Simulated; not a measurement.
## The substitutional impurity Bi_Cl in SrCl2 (Fm-3m) at charge 0

One charge state (0) of a substitutional impurity in SrCl2 (Fm-3m), run in a cell of 48 host atoms with 1 Cl taken out and 1 Bi put in.

Program: an electronic-structure code. Level of theory: plane-wave PAW DFT, PBE; relaxation and single points of a defect supercell. Results are calculated unless marked as measured.

## (1) The starting structure

The cell holds 48 atoms: 16 Sr, 31 Cl and 1 Bi. Its edges and angles: a = 12.192 Å, b = 12.192 Å, c = 12.192 Å, α = 109.5°, β = 109.5°, γ = 109.5°. It derives from SrCl2 (space group Fm-3m). Nearest the centre at fractional (0.500, 0.500, 0.250): Bi27 at 0.00 Å, Sr10 at 3.05 Å, Sr7 at 3.05 Å, Sr16 at 3.05 Å, Sr11 at 3.05 Å, Cl42 at 3.52 Å, Cl38 at 3.52 Å, Cl39 at 3.52 Å.

Known beforehand: the electronic dielectric constant, 2.88, and the static one, 8.52, computed on the host (DFPT, PBE).

The cell's shortest repeat is 12.2 Å.

## (2) Relaxation, PBE

Each atom starts 0.05 Å or so off its site in a random direction: a symmetric start keeps its symmetry, and would miss off-centre moves and Jahn–Teller distortions. Forces are taken at the zone centre alone.

q0.relax/input.yaml reads:

```yaml
crystal:
  lattice:
    - [-7.03877267, 7.03877267, 7.03877267]
    - [7.03877267, -7.03877267, 7.03877267]
    - [7.03877267, 7.03877267, -7.03877267]
  atoms:
    - { symbol: Sr, position: [0.0, 0.0, 0.0] }
    - { symbol: Sr, position: [0.0, 0.25, 0.75] }
    - { symbol: Sr, position: [0.0, 0.5, 0.5] }
    - { symbol: Sr, position: [0.0, 0.75, 0.25] }
    - { symbol: Sr, position: [0.25, 0.0, 0.75] }
    - { symbol: Sr, position: [0.25, 0.25, 0.5] }
    - { symbol: Sr, position: [0.25, 0.5, 0.25] }
    - { symbol: Sr, position: [0.25, 0.75, 0.0] }
    - { symbol: Sr, position: [0.5, 0.0, 0.5] }
    - { symbol: Sr, position: [0.5, 0.25, 0.25] }
    - { symbol: Sr, position: [0.5, 0.5, 0.0] }
    - { symbol: Sr, position: [0.5, 0.75, 0.75] }
    - { symbol: Sr, position: [0.75, 0.0, 0.25] }
    - { symbol: Sr, position: [0.75, 0.25, 0.0] }
    - { symbol: Sr, position: [0.75, 0.5, 0.75] }
    - { symbol: Sr, position: [0.75, 0.75, 0.5] }
    - { symbol: Cl, position: [0.0, 0.0, 0.25] }
    - { symbol: Cl, position: [0.0, 0.25, 0.0] }
    - { symbol: Cl, position: [0.0, 0.5, 0.75] }
    - { symbol: Cl, position: [0.0, 0.75, 0.5] }
    - { symbol: Cl, position: [0.25, 0.0, 0.0] }
    - { symbol: Cl, position: [0.25, 0.25, 0.75] }
    - { symbol: Cl, position: [0.25, 0.5, 0.5] }
    - { symbol: Cl, position: [0.25, 0.75, 0.25] }
    - { symbol: Cl, position: [0.5, 0.0, 0.75] }
    - { symbol: Cl, position: [0.5, 0.25, 0.5] }
    - { symbol: Cl, position: [0.5, 0.5, 0.25] }
    - { symbol: Cl, position: [0.5, 0.75, 0.0] }
    - { symbol: Cl, position: [0.75, 0.0, 0.5] }
    - { symbol: Cl, position: [0.75, 0.25, 0.25] }
    - { symbol: Cl, position: [0.75, 0.5, 0.0] }
    - { symbol: Cl, position: [0.75, 0.75, 0.75] }
    - { symbol: Cl, position: [0.0, 0.0, 0.75] }
    - { symbol: Cl, position: [0.0, 0.25, 0.5] }
    - { symbol: Cl, position: [0.0, 0.5, 0.25] }
    - { symbol: Cl, position: [0.0, 0.75, 0.0] }
    - { symbol: Cl, position: [0.25, 0.0, 0.5] }
    - { symbol: Cl, position: [0.25, 0.25, 0.25] }
    - { symbol: Cl, position: [0.25, 0.5, 0.0] }
    - { symbol: Cl, position: [0.25, 0.75, 0.75] }
    - { symbol: Cl, position: [0.5, 0.0, 0.25] }
    - { symbol: Cl, position: [0.5, 0.25, 0.0] }
    - { symbol: Cl, position: [0.5, 0.5, 0.75] }
    - { symbol: Cl, position: [0.5, 0.75, 0.5] }
    - { symbol: Cl, position: [0.75, 0.0, 0.0] }
    - { symbol: Cl, position: [0.75, 0.25, 0.75] }
    - { symbol: Cl, position: [0.75, 0.5, 0.5] }
    - { symbol: Cl, position: [0.75, 0.75, 0.25] }
  supercell: [1, 1, 1]
  defects: [{ substitution: { at: 26, symbol: Bi } }]
basis:
  ecutwfc: 420
  xc_grid: 2
hamiltonian:
  xc: pbe
kpoints:
  mp_grid: { grid: [1, 1, 1] }
scf:
  occupations: { method: fixed }
  max_iter: 100
output:
  forces: true
  charged_corrections: { epsilon: 2.88, static_epsilon: 8.52 }
relax:
  f_tol: 0.02
  max_steps: 80
  random_displacement: { amplitude: 0.05, seed: 3162 }
checkpoint:
  write: "../q0.relax.run"
  compress: false
  write_wavefunctions: true
  write_every: 100000
```

Run with:

```bash
dft run input.yaml --threads 4 --pin off --max-ram 6594MiB --backend cpu --events-out ev --progress --plain --runs-dir out
```

Numbers of over 12 decimals in the logs are rounded to 6 here.

The program printed:

```text
[... repeated set-up lines and file paths are left out, and long positions are rounded to six places ...]
Engine: dft, aarch64-unknown-linux-gnu
Pseudopotentials: kind: paw
Pseudopotential: Sr, paw, valence charge 10, recommended cutoff 420 eV (normal), Sr.paw
Pseudopotential: Cl, paw, valence charge 7, recommended cutoff 420 eV (normal), Cl.paw
Pseudopotential: Bi, paw, valence charge 15, recommended cutoff 420 eV (normal), Bi.paw
Functional definition: PBE
  parameter kappa = 0.804
  parameter beta = 0.066725
  exchange = pbe_x(kappa = kappa, mu = beta*pi^2/3)
  correlation = pbe_c(beta = beta)
Crystal: 48 atoms, lattice volume = 1394.925 Å³
Basis set: ecut = 420 eV, 27211 PW (Γ), exchange–correlation on 180×180×180 points (8 copies of the dense FFT grid, shifted against one another)
Bands: 244, of which v1, the nominal top of the filled ones, is band 196 counted from 1 (195 counted from 0)
Symmetry: 1 space group operations
k-points: 1
Non-local potential: Sr, projectors of the file, l = 0: 3, l = 1: 2, l = 2: 2
Non-local potential: Cl, projectors of the file, l = 0: 2, l = 1: 2, l = 2: 2
Non-local potential: Bi, projectors of the file, l = 0: 2, l = 1: 2, l = 2: 2, l = 3: 2
PAW form: soft (Blöchl's): semilocal exchange-correlation on the pseudo side does not see the compensation charge
PAW one-centre angular grid: Sr, 110 points (default); XC on 64 Gauss nodes
PAW one-centre angular grid: Cl, 110 points (default); XC on 64 Gauss nodes
PAW one-centre angular grid: Bi, 590 points (default); XC on 64 Gauss nodes
Initial density: superposition of atomic densities (neutral atoms: chi_scale 0, normalization atom), corrected by the library's trained network
Initial wavefunctions: pseudopotential atomic-orbital guess
Functional: x = pbe(κ = 0.804, μ = 0.219515), c = pbe(β = 0.066725)
SCF iter   1: F=—  HF=-102681.214867 eV  |F-HF|=—  |Δ(HF+E_count)|=         —  Δρ=6.25e-3  dr2=1.11e0  ethr=1.77e-3  ⟨swp⟩=5.0  Hψ=948  notcnv=0  defer=46
preconditioner: auto → Resta (q_TF=auto, 2.208 Å⁻¹)  ε∞=2.7  [insulator: Δε(μ)=0.027 eV  Ē_g=14.219 eV  n_scr=248 (ndim 8)  ℏωp=18.6 eV  f_vac=0.091  ε∞_Penn≈2.7]
SCF iter   2: F=—  HF=-102681.406075 eV  |F-HF|=—  |Δ(HF+E_count)|=   1.91e-1  Δρ=8.39e-3  dr2=1.82e0  ethr=2.82e-4  ⟨swp⟩=3.0  Hψ=445  notcnv=0  defer=46
SCF iter   3: F=—  HF=-102681.315549 eV  |F-HF|=—  |Δ(HF+E_count)|=   9.05e-2  Δρ=8.21e-3  dr2=1.73e0  ethr=2.82e-4  ⟨swp⟩=2.0  Hψ=298  notcnv=0  defer=46
SCF iter   4: F=—  HF=-102681.186436 eV  |F-HF|=—  |Δ(HF+E_count)|=   1.29e-1  Δρ=6.87e-3  dr2=1.26e0  ethr=2.82e-4  ⟨swp⟩=2.0  Hψ=202  notcnv=0  defer=45
SCF iter   5: F=—  HF=-102681.190361 eV  |F-HF|=—  |Δ(HF+E_count)|=   3.93e-3  Δρ=7.16e-3  dr2=1.33e0  ethr=2.82e-4  ⟨swp⟩=1.0  Hψ=262  notcnv=0  defer=43
SCF iter   6: F=—  HF=-102681.163440 eV  |F-HF|=—  |Δ(HF+E_count)|=   2.69e-2  Δρ=6.92e-3  dr2=1.26e0  ethr=2.82e-4  ⟨swp⟩=1.0  Hψ=201  notcnv=0  defer=43
SCF iter   7: F=—  HF=-102681.204888 eV  |F-HF|=—  |Δ(HF+E_count)|=   4.14e-2  Δρ=7.23e-3  dr2=1.33e0  ethr=2.82e-4  ⟨swp⟩=3.0  Hψ=206  notcnv=0  defer=46
SCF iter   8: F=—  HF=-102681.289489 eV  |F-HF|=—  |Δ(HF+E_count)|=   8.46e-2  Δρ=7.11e-3  dr2=1.29e0  ethr=2.82e-4  ⟨swp⟩=2.0  Hψ=263  notcnv=0  defer=46
SCF iter   9: F=—  HF=-102681.194813 eV  |F-HF|=—  |Δ(HF+E_count)|=   9.47e-2  Δρ=6.41e-3  dr2=1.06e0  ethr=2.82e-4  ⟨swp⟩=2.0  Hψ=202  notcnv=0  defer=46
[...]
SCF iter  94: F=—  HF=-102681.150980 eV  |F-HF|=—  |Δ(HF+E_count)|=   1.83e-2  Δρ=6.67e-3  dr2=1.14e0  ethr=2.34e-4  ⟨swp⟩=2.0  Hψ=203  notcnv=0  defer=46
SCF iter  95: F=—  HF=-102681.127510 eV  |F-HF|=—  |Δ(HF+E_count)|=   2.35e-2  Δρ=6.30e-3  dr2=1.00e0  ethr=2.34e-4  ⟨swp⟩=1.0  Hψ=262  notcnv=0  defer=43
SCF iter  96: F=—  HF=-102681.152069 eV  |F-HF|=—  |Δ(HF+E_count)|=   2.46e-2  Δρ=6.51e-3  dr2=1.06e0  ethr=2.34e-4  ⟨swp⟩=1.0  Hψ=201  notcnv=0  defer=43
SCF iter  97: F=—  HF=-102681.127439 eV  |F-HF|=—  |Δ(HF+E_count)|=   2.46e-2  Δρ=6.25e-3  dr2=9.83e-1  ethr=2.34e-4  ⟨swp⟩=1.0  Hψ=201  notcnv=0  defer=43
SCF iter  98: F=—  HF=-102681.135073 eV  |F-HF|=—  |Δ(HF+E_count)|=   7.63e-3  Δρ=6.49e-3  dr2=1.06e0  ethr=2.34e-4  ⟨swp⟩=1.0  Hψ=449  notcnv=0
SCF iter  99: F=—  HF=-102681.139992 eV  |F-HF|=—  |Δ(HF+E_count)|=   4.92e-3  Δρ=6.51e-3  dr2=1.07e0  ethr=2.34e-4  ⟨swp⟩=1.0  Hψ=449  notcnv=0
SCF iter 100: F=—  HF=-102681.141832 eV  |F-HF|=—  |Δ(HF+E_count)|=   1.84e-3  Δρ=6.48e-3  dr2=1.05e0  ethr=2.34e-4  ⟨swp⟩=1.0  Hψ=449  notcnv=0
Error: did not converge after 100 iterations: dr2 = 1.05e0 (threshold 1.00e-5), under the density mixer `msr1`, which `scf.mixing.algorithm: auto` chose by the deck's other keys (type `scf.mixing.algorithm: msr1` to keep it); [...]
```

It took 37 s on 4 threads of Arm Neoverse V2, shared host; peak memory 1.4 GiB.

The column dr2 measures how far the density is from self-consistency, as an energy; F and HF (Harris–Foulkes) agree once it is small.

Residual by cycle:

cycle, log10 residual and a bar from the least value:
```
        1        0.0 ############
       10        0.1 ##############################
       19        0.0 ###########
       28        0.0 
       37        0.0 ##
       46        0.1 ###############
       55        0.1 ############################
       64        0.0 ############
       73        0.0 
       82        0.1 #######################
       91        0.1 ########################
      100        0.0 #######
```

The run stopped without converging, so none of its numbers is a property of the system.

After 100 cycles the residual stands at 1.1, against 1.2 at cycle 51 and a least value of 0.92. The cap of 100 cycles in the input ended the loop.

The program's message: “Error: did not converge after 100 iterations: dr2 = 1.05e0 (threshold 1.00e-5), under the density mixer `msr1`, which `scf.mixing.algorithm: auto` chose by the deck's other keys (type `scf.mixing.algo …”

## (3) Relaxing the atoms

Each atom starts 0.05 Å or so off its site in a random direction: a symmetric start keeps its symmetry, and would miss off-centre moves and Jahn–Teller distortions. Forces are taken at the zone centre alone.

The mend: a small smearing, so that levels that cross can share an electron.

q0.relax_smeared/input.yaml, as its differences from q0.relax/input.yaml of step 2:

```diff
@@ -64,3 +64,3 @@
 scf:
-  occupations: { method: fixed }
+  occupations: { method: fermi_dirac, width: 0.01 }
   max_iter: 100
@@ -74,3 +74,3 @@
 checkpoint:
-  write: "../q0.relax.run"
+  write: "../q0.relax_smeared.run"
   compress: false
```

The program printed:

```text
[...]
Crystal: 48 atoms, lattice volume = 1394.925 Å³
Basis set: ecut = 420 eV, 27211 PW (Γ), exchange–correlation on 180×180×180 points (8 copies of the dense FFT grid, shifted against one another)
Bands: 244, of which v1, the nominal top of the filled ones, is band 196 counted from 1 (195 counted from 0)
Symmetry: 1 space group operations
k-points: 1
[...]
SCF iter   1: F=—  HF=-102681.212583 eV  |F-HF|=—  |Δ(HF+E_count)|=         —  Δρ=4.35e-3  dr2=5.80e-1  ethr=1.77e-3  ⟨swp⟩=14.0  Hψ=1656  notcnv=0  defer=2
[...]
SCF iter  45: F=-102681.151698 eV  HF=-102681.151700 eV  |F-HF|=2.52e-6  |Δ(HF+E_count)|=   4.55e-7  Δρ=1.62e-5  dr2=6.79e-6  ethr=2.55e-9  ⟨swp⟩=2.0  Hψ=630  notcnv=0
SCF 1 converged in 45 iterations: F = -102681.151698 eV  dr2 = 6.79e-6
[...]
relax step   1: F+E_penalty+E_count = -102681.15169781 eV  Δ(F+E_penalty+E_count) = +0.000e0 eV  max|allowed force component| = 1.044e0 eV/Å  Δτ_max = 0.0000 Å  (45 SCF iters, dr2 threshold 1.00e-5 eV, accepted)
[... the SCF cycles and remarks between the steps are left out from here to the last step ...]
relax step   2: F+E_penalty+E_count = -102681.90542687 eV  Δ(F+E_penalty+E_count) = -7.537e-1 eV  max|allowed force component| = 2.546e-1 eV/Å  Δτ_max = 0.1949 Å  (50 SCF iters, dr2 threshold 6.82e-5 eV, accepted)
relax step   3: F+E_penalty+E_count = -102682.13433459 eV  Δ(F+E_penalty+E_count) = -2.289e-1 eV  max|allowed force component| = 1.352e-1 eV/Å  Δτ_max = 0.1737 Å  (17 SCF iters, dr2 threshold 4.05e-6 eV, accepted)
relax step   4: F+E_penalty+E_count = -102682.16006537 eV  Δ(F+E_penalty+E_count) = -2.573e-2 eV  max|allowed force component| = 7.430e-2 eV/Å  Δτ_max = 0.1142 Å  (57 SCF iters, dr2 threshold 1.14e-6 eV, accepted)
relax step   5: F+E_penalty+E_count = -102682.25329525 eV  Δ(F+E_penalty+E_count) = -9.323e-2 eV  max|allowed force component| = 3.544e-1 eV/Å  Δτ_max = 0.1954 Å  (12 SCF iters, dr2 threshold 1.56e-6 eV, accepted)
relax step   6: F+E_penalty+E_count = -102682.43969449 eV  Δ(F+E_penalty+E_count) = -1.864e-1 eV  max|allowed force component| = 2.930e-1 eV/Å  Δτ_max = 0.1949 Å  (5 SCF iters, dr2 threshold 3.80e-5 eV, accepted)
relax step   7: F+E_penalty+E_count = -102682.49722072 eV  Δ(F+E_penalty+E_count) = -5.753e-2 eV  max|allowed force component| = 1.265e-1 eV/Å  Δτ_max = 0.1918 Å  (5 SCF iters, dr2 threshold 5.87e-5 eV, accepted)
relax step   8: F+E_penalty+E_count = -102682.50756740 eV  Δ(F+E_penalty+E_count) = -1.035e-2 eV  max|allowed force component| = 1.006e-1 eV/Å  Δτ_max = 0.0728 Å  (5 SCF iters, dr2 threshold 2.98e-6 eV, accepted)
relax step   9: F+E_penalty+E_count = -102682.50405887 eV  Δ(F+E_penalty+E_count) = +3.509e-3 eV  max|allowed force component| = 9.592e-2 eV/Å  Δτ_max = 0.0366 Å  (6 SCF iters, dr2 threshold 1.89e-6 eV, rejected (line search))
relax step  10: F+E_penalty+E_count = -102682.51363668 eV  Δ(F+E_penalty+E_count) = -6.069e-3 eV  max|allowed force component| = 3.580e-2 eV/Å  Δτ_max = 0.0178 Å  (7 SCF iters, accepted)
SCF iter   1: F=—  HF=-102682.513593 eV  |F-HF|=—  |Δ(HF+E_count)|=         —  Δρ=3.53e-4  dr2=2.36e-3  ethr=9.96e-6  ⟨swp⟩=7.0  Hψ=700  notcnv=0  defer=43
[...]
SCF iter   6: F=-102682.515051 eV  HF=-102682.515051 eV  |F-HF|=7.74e-9  |Δ(HF+E_count)|=   1.07e-7  Δρ=8.94e-7  dr2=1.95e-8  ethr=2.55e-11  ⟨swp⟩=5.0  Hψ=916  notcnv=0
SCF 11 converged in 6 iterations: F = -102682.515051 eV  dr2 = 1.95e-8
relax step  11: F+E_penalty+E_count = -102682.51505124 eV  Δ(F+E_penalty+E_count) = -1.415e-3 eV  max|allowed force component| = 1.177e-2 eV/Å  Δτ_max = 0.0166 Å  (6 SCF iters, accepted)
NSCF: frozen V_eff on 1 k-points
the band table was solved once a step of the walk had ended and its energy, with any forces and stress, was formed, with the checks that follow a solve (1168 applications of the Hamiltonian). They found nothing against the state; [...]
SCF converged after 6 iterations
Free energy (F): -102682.515051 eV
[...]
Internal energy: -102682.515051 eV  (E = F + TS)
E sigma→0 (E₀):  -102682.515051 eV
Fermi energy:    6.429287 eV
[...]
--- Forces (eV/Å), atoms counted from 1 ---
  atom   1  Sr    -0.00420289     0.00181774    -0.00061388
  atom   2  Sr    -0.00274669    -0.00111418     0.00118562
  [... 4 atoms left out ...]
  atom   7  Sr     0.00461240    -0.00779162    -0.00511405
  [... 2 atoms left out ...]
  atom  10  Sr    -0.00507422     0.00504012    -0.00487470
  atom  11  Sr    -0.00250569    -0.00194927     0.00292883
  [... 4 atoms left out ...]
  atom  16  Sr     0.00085825     0.00336049     0.00122609
  [... 10 atoms left out ...]
  atom  27  Bi     0.00288698     0.00429354     0.01176977
  [... 10 atoms left out ...]
  atom  38  Cl    -0.00070585     0.00065626    -0.00137182
  atom  39  Cl    -0.00037993     0.00016764    -0.00001970
  [... 2 atoms left out ...]
  atom  42  Cl    -0.00257238    -0.00055707    -0.00075211
  [... 1 atom left out ...]
  atom  44  Cl     0.00150835     0.00022337    -0.00075718
  [... 2 atoms left out ...]
  atom  47  Cl     0.00140108    -0.00130283     0.00136779
  [... 1 atom left out ...]
  max |Σ_I F_I| component: 1.44e-4 eV/Å
--- Band table (eV) ---
[...]
--- Relaxed structure (11 steps of the walk, 10 accepted, 0 SCFs on fresh bases) ---
  F+E_penalty+E_count = -102682.51505124 eV   max|allowed force component| = 1.177e-2 eV/Å
  atoms:
    - { symbol: Sr, position: [0.000184, -0.000513, 0.002304] }
    - { symbol: Sr, position: [0.000210, 0.252785, 0.749151] }
    [... 4 atoms left out ...]
    - { symbol: Sr, position: [0.220257, 0.482581, 0.232387] }
    [... 2 atoms left out ...]
    - { symbol: Sr, position: [0.500057, 0.238358, 0.267887] }
    - { symbol: Sr, position: [0.500067, 0.518256, -0.011991] }
    [... 4 atoms left out ...]
    - { symbol: Sr, position: [0.779701, 0.762378, 0.511815] }
    [... 10 atoms left out ...]
    - { symbol: Bi, position: [0.499733, 0.500186, 0.249919] }
    [... 10 atoms left out ...]
    - { symbol: Cl, position: [0.235680, 0.235900, 0.249994] }
    - { symbol: Cl, position: [0.235849, 0.500445, -0.014509] }
    [... 2 atoms left out ...]
    - { symbol: Cl, position: [0.500012, 0.288811, 0.038413] }
    [... 1 atom left out ...]
    - { symbol: Cl, position: [0.500072, 0.712664, 0.462305] }
    [... 2 atoms left out ...]
    - { symbol: Cl, position: [0.764139, 0.499857, 0.514009] }
    [... 1 atom left out ...]
```

It took 2.4 min on 4 threads; peak memory 1.5 GiB; 9.3 min of CPU time.

The steps of the relaxation:

```csv
step,energy less that of the first step (eV),largest force component (eV/Å)
1,0.0000,1.0445
2,-0.7537,0.2546
3,-0.9826,0.1352
4,-1.0084,0.0743
5,-1.1016,0.3544
6,-1.2880,0.2930
7,-1.3455,0.1265
8,-1.3559,0.1006
9,-1.3524,0.0959
10,-1.3619,0.0358
11,-1.3634,0.0118
```

Relaxation step 9 was tried and not accepted.

The atoms that moved most (Å, from the sites as typed, ahead of the random displacement, the mean shift of all atoms taken out):

```csv
atom,dx,dy,dz,length
Cl42,0.542,0.000,0.000,0.542
Cl44,-0.530,0.000,0.000,0.530
Sr11,0.042,-0.210,0.211,0.300
Sr10,0.042,0.211,-0.210,0.300
Sr7,-0.039,-0.208,-0.211,0.299
Sr16,-0.040,0.207,0.210,0.298
Cl38,0.000,0.001,-0.203,0.203
Cl39,-0.001,-0.202,0.003,0.202
```

The largest force component ends at 0.0118 eV/Å, within the tolerance of 0.02 eV/Å. The energy fell by 1.36 eV, counted from the randomly displaced start.

Neighbours of Bi27 at the end:

```csv
atom,distance (Å)
Cl42,2.979
Cl44,2.988
Sr7,3.271
Sr10,3.273
Sr16,3.274
Sr11,3.274
Cl38,3.719
Cl39,3.721
Cl47,3.722
Cl48,3.724
```

[end of part 1 of 2]

[Logs are printed without paths, hosts, clocks, repeated set-up lines and the standing remarks that a program may print on its own settings, such as how far it seeks lower states.]

[Hosts, paths, dates, database ids (printed as entryN), source tags and the programs' standing remarks are cut or masked in the printed files.]

[A defect's name tells the site on which it was built; relaxed atoms can leave that site.]

[For some hosts the program warned that the k-mesh of the response run may be too coarse for force constants and the static dielectric constant; such warnings are not shown here.]
